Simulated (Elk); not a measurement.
# Magnetic state of MnSe from several starts, part 3 of 3

Wanted: the moments of MnSe and the energy of each order that was tried.

Elk 11.2.3 (patched build); PBE; all-electron APW+lo, Dirac cores, scalar-relativistic bands.

So far, largest spin moment in the muffin-tin sphere (μB): step 2 (start 1: ferro +) 4.26; step 3 (order 2, typed as antiferro q=(0,0,1/2) +-) 4.17; step 4 (order 3, typed as antiferro q=(0,1/2,1/2) +-) 4.13.

The database entry behind the starting cell is an old determination (1938), so it need not match the best structure at ambient conditions.

## (8) Orbital moments

Level of this step: PBE; all-electron APW+lo, Dirac cores, scalar-relativistic bands with second-variational spin-orbit coupling (Elk).

Orbital moments arise only with spin–orbit coupling, and measured moments hold them.

The run goes on from the saved lowest state, with the moments along the z axis of the cell.

Contents of elk.in:

```
tasks
  1
  15

xctype
  20

rgkmax
  7.0

nempty
  12

swidth
  0.005

reducebf
  0.6

epsengy
  1e-05

maxscl
  100

lmaxi
  3

spinpol
  .true.

spinorb
  .true.

cmagz
  .true.

sppath
  './'

avec
  0.00000000000 5.49910302266 5.49910302266
  10.99820604532 0.00000000000 10.99820604532
  10.99820604532 5.49910302266 5.49910302266

atoms
  2
  'Mn.in'
  2
  0.0000000000 0.0000000000 0.0000000000   0.000000 0.000000 -0.000337
  0.0000000000 0.5000000000 0.0000000000   0.000000 0.000000 0.000337
  'Se.in'
  2
  0.2500000000 0.0000000000 0.2500000000   0.000000 0.000000 0.000000
  0.2500000000 0.5000000000 0.2500000000   0.000000 0.000000 0.000000

ngridk
  6 3 6
```

Run with:

```
> OMP_NUM_THREADS=2 elk
```

Numbers of over 12 decimals in the logs are rounded to 6 here.

Output:

```text
Warning(chksvso): spin-orbit splittings by the second variation are low [figures from our tests cut]: local-orbitals by j (lorbdm 7 and 8, zora) mend levels alone

--- INFO.OUT ---
┌─────────────────────────┐
│ Elk code version 11.2.3 │
└─────────────────────────┘

All units are atomic (Hartree, Bohr, etc.)

┌──────────────────────────────────────────┐
│ Ground-state run resuming from STATE.OUT │
└──────────────────────────────────────────┘

Lattice vectors :
   0.000000000       5.499103023       5.499103023
   10.99820605       0.000000000       10.99820605
   10.99820605       5.499103023       5.499103023

Species : 1 (Mn)
 parameters loaded from : Mn.in
 name : manganese
 nuclear charge    :   -25.00000000
 electronic charge :    25.00000000
 atomic mass :    100145.9370
 muffin-tin radius :    2.356181458
 number of radial points in muffin-tin :    993
 inner part over the whole radius :   0.9852001412E-02
 number on inner part of muffin-tin    :    699
 approximate nuclear radius :   0.7074591925E-04
 number of mesh points to nuclear radius :    330
 atomic positions (lattice), magnetic fields (Cartesian) :
  1 :   0.00000000  0.00000000  0.00000000    0.00000000  0.00000000  0.00000000
  2 :   0.00000000  0.50000000  0.00000000    0.00000000  0.00000000  0.00000000

Species : 2 (Se)
 parameters loaded from : Se.in
 name : selenium
 nuclear charge    :   -34.00000000
 electronic charge :    34.00000000
 atomic mass :    143935.2749
 muffin-tin radius :    2.356181458
 number of radial points in muffin-tin :    993
 inner part over the whole radius :   0.9872156655E-02
 number on inner part of muffin-tin    :    702
 approximate nuclear radius :   0.7785908700E-04
 number of mesh points to nuclear radius :    343
 atomic positions (lattice), magnetic fields (Cartesian) :
  1 :   0.25000000  0.00000000  0.25000000    0.00000000  0.00000000  0.00000000
  2 :   0.25000000  0.50000000  0.25000000    0.00000000  0.00000000  0.00000000

Total number of atoms per unit cell :    4
Total muffin-tin volume :    219.1668181
 ratio of muffin-tin to unit cell volume :   0.3294877276

Spin treatment :
 spin-polarised
 spin-orbit coupling
 global magnetic field (Cartesian) :    0.000000000       0.000000000       0.000000000
 collinear magnetisation in z-direction

Number of Bravais lattice symmetries :   16
Number of crystal symmetries         :    4
Crystal has no inversion symmetry
Complex Hermitian eigensolver will be used

k-point grid :      6     3     6
k-point offset :    0.000000000       0.000000000       0.000000000
k-point set is reduced with full crystal symmetry group
Total number of k-points :       33

Muffin-tin radius times maximum |G+k| :    7.000000000
 using average radius
Maximum |G+k| for APW functions       :    2.970908703
Maximum (1/2)|G+k|²                   :    4.413149262
Maximum |G| for potential and density :    12.00000000
Constant for pseudocharge density :    7
 order of it for each species :   14  14
 order of it for pair densities of each species (exact exchange by exxq0 0: 14) :   10  10
Radial integration step length :    1

G-vector grid sizes :     30    60    54
Number of G-vectors :    19451

Maximum angular momentum used for
 APW functions            :    8
 outer part of muffin-tin :    6
 inner part of muffin-tin :    3

Number of empty states         :     48
Total number of valence states :    160
Total number of core states    :     56

Third-order local-orbitals added for an l without core states : T
Total number of local-orbitals :     86

Exchange-correlation functional :     20     0     0
 Perdew-Burke-Ernzerhof, Phys. Rev. Lett. 77, 3865 (1996)
 gradient requirement :    1
 generalised gradient approximation (GGA)

Smearing type :    3
 Fermi-Dirac
Smearing width :   0.5000000000E-02
Effective electronic temperature (K) :    1578.875124

Mixing type :    3
 Broyden mixing, J. Phys. A: Math. Gen. 17, L317 (1984)

Potential read in from STATE.OUT

┌──────────────────────────────┐
│ Self-consistent loop started │
└──────────────────────────────┘

[... earlier loops left out ...]

┌──────────────────┐
│ Loop number : 10 │
└──────────────────┘

Energies :
 Fermi                       :     0.148433
 sum of occupied eigenvalues :     -4170.6887123275
 electron kinetic            :      7322.8571800869
 core electron kinetic       :      6668.1542742811
 Coulomb                     :     -14219.859116877
 Coulomb potential           :     -11128.463867237
 nuclear-nuclear             :     -866.40770916763
 electron-nuclear            :     -15597.211637242
 Hartree                     :      2243.7602295331
 Madelung                    :     -8655.6271832585
 xc potential                :     -364.43128738647
 xc effective B-field        :    -0.650738
 external B-field            :      0.000000
 exchange                    :     -275.29384044513
 correlation                 :     -5.541447
 electron entropic           :    -0.29250275484572E-03
 total energy                :     -7177.8375164362
 (external B-field energy excluded from total)

Density of states at Fermi energy :    1.652523573
 (states/Hartree/unit cell)

Estimated indirect band gap :   0.4714656149E-01
 from k-point 28 to k-point 30
Estimated direct band gap   :   0.5576445202E-01
 at k-point 1

Charges :
 core                        :    56.00000000
 valence                     :    62.00000000
 interstitial                :    6.046101123
 muffin-tins (core leakage)
  species : 1 (Mn)
   atom 1                    :    23.50291572     ( -0.2236154515E-06)
   atom 2                    :    23.50291572     ( -0.2236154515E-06)
  species : 2 (Se)
   atom 1                    :    32.47403372     (  0.7803689503E-04)
   atom 2                    :    32.47403372     (  0.7803689503E-04)
 total in muffin-tins        :    111.9538989
 total calculated charge     :    118.0004328
 total charge                :    118.0000000
 error                       :   0.4328290467E-03

Moments :
 interstitial                :  -0.6371391716E-16
 muffin-tins
  species : 1 (Mn)
   atom 1                    :    4.128116976
   atom 2                    :   -4.128116976
  species : 2 (Se)
   atom 1                    :    0.000000000
   atom 2                    :    0.000000000
 total in muffin-tins        :    0.000000000
 total moment                :  -0.6371391716E-16

┌──────────────────────────────┐
│ Self-consistent loop stopped │
└──────────────────────────────┘

Wrote STATE.OUT
```

Wall time 6.6 min (2 threads of Intel Xeon Gold 6455B (Sapphire Rapids), shared host); peak memory 0.35 GiB; 13 min of CPU time.

Spin moment in the muffin-tin sphere by atom:

```csv
atom,spin moment in the muffin-tin sphere (μB)
Mn1,4.13
Mn2,-4.13
Se3,0.00
Se4,0.00
```

Read from the output:

- density of states at the Fermi level: 0.06073 states/eV/cell
- moment between the spheres: 0 μB
- magnetization: 0 μB
- final state: antiferromagnetic

Orbital moment <L> in the sphere by atom:

```csv
atom,x (μB),y (μB),z (μB),size
Mn1,0.0000,0.0000,0.0144,0.0144
Mn2,0.0000,0.0000,-0.0144,0.0144
Se3,0.0000,0.0000,0.0000,0.0000
Se4,0.0000,0.0000,0.0000,0.0000
```

## (9) Results

```
lowest state found                                                   : antiferromagnetic (typed antiferro q=(0,1/2,1/2) +-)
largest site moment                                                  : 4.13 μB
next state                                                           : antiferromagnetic, 53.1 meV a seeded atom higher
energy gained by spin polarisation                                   : 1805 meV a seeded atom
with spin–orbit coupling: largest spin moment and its orbital moment : 4.13 and 0.0144 μB
```

**Reading.** The lowest state found is antiferromagnetic, reached from the start antiferro q=(0,1/2,1/2) +-, with moments up to 4.13 μB. The next state costs 53 meV a seeded atom. Forming the largest moments gains far more than ordering them, so they should outlast the ordering temperature. The orbital moment is almost quenched. Only 4 starts are shown; other collinear patterns, canted and longer-period orders are not. With a GGA and lmaxo under 10 this build's totals carry angular errors that reach some ten meV an atom in oxides, so smaller differences are in doubt.

[Logs and program files are shortened in this print: banners, set-up blocks, solver, clock and traceback lines can be left out without a mark of their own.]

[Logs are printed without paths, hosts, clocks, repeated set-up lines and the standing remarks that a program may print on its own settings, such as how far it seeks lower states.]

[Hosts, paths, dates, database ids (printed as entryN), source tags and the programs' standing remarks are cut or masked in the printed files.]

[Where a cell is said to come from a database of computed structures, the database is the Materials Project.]
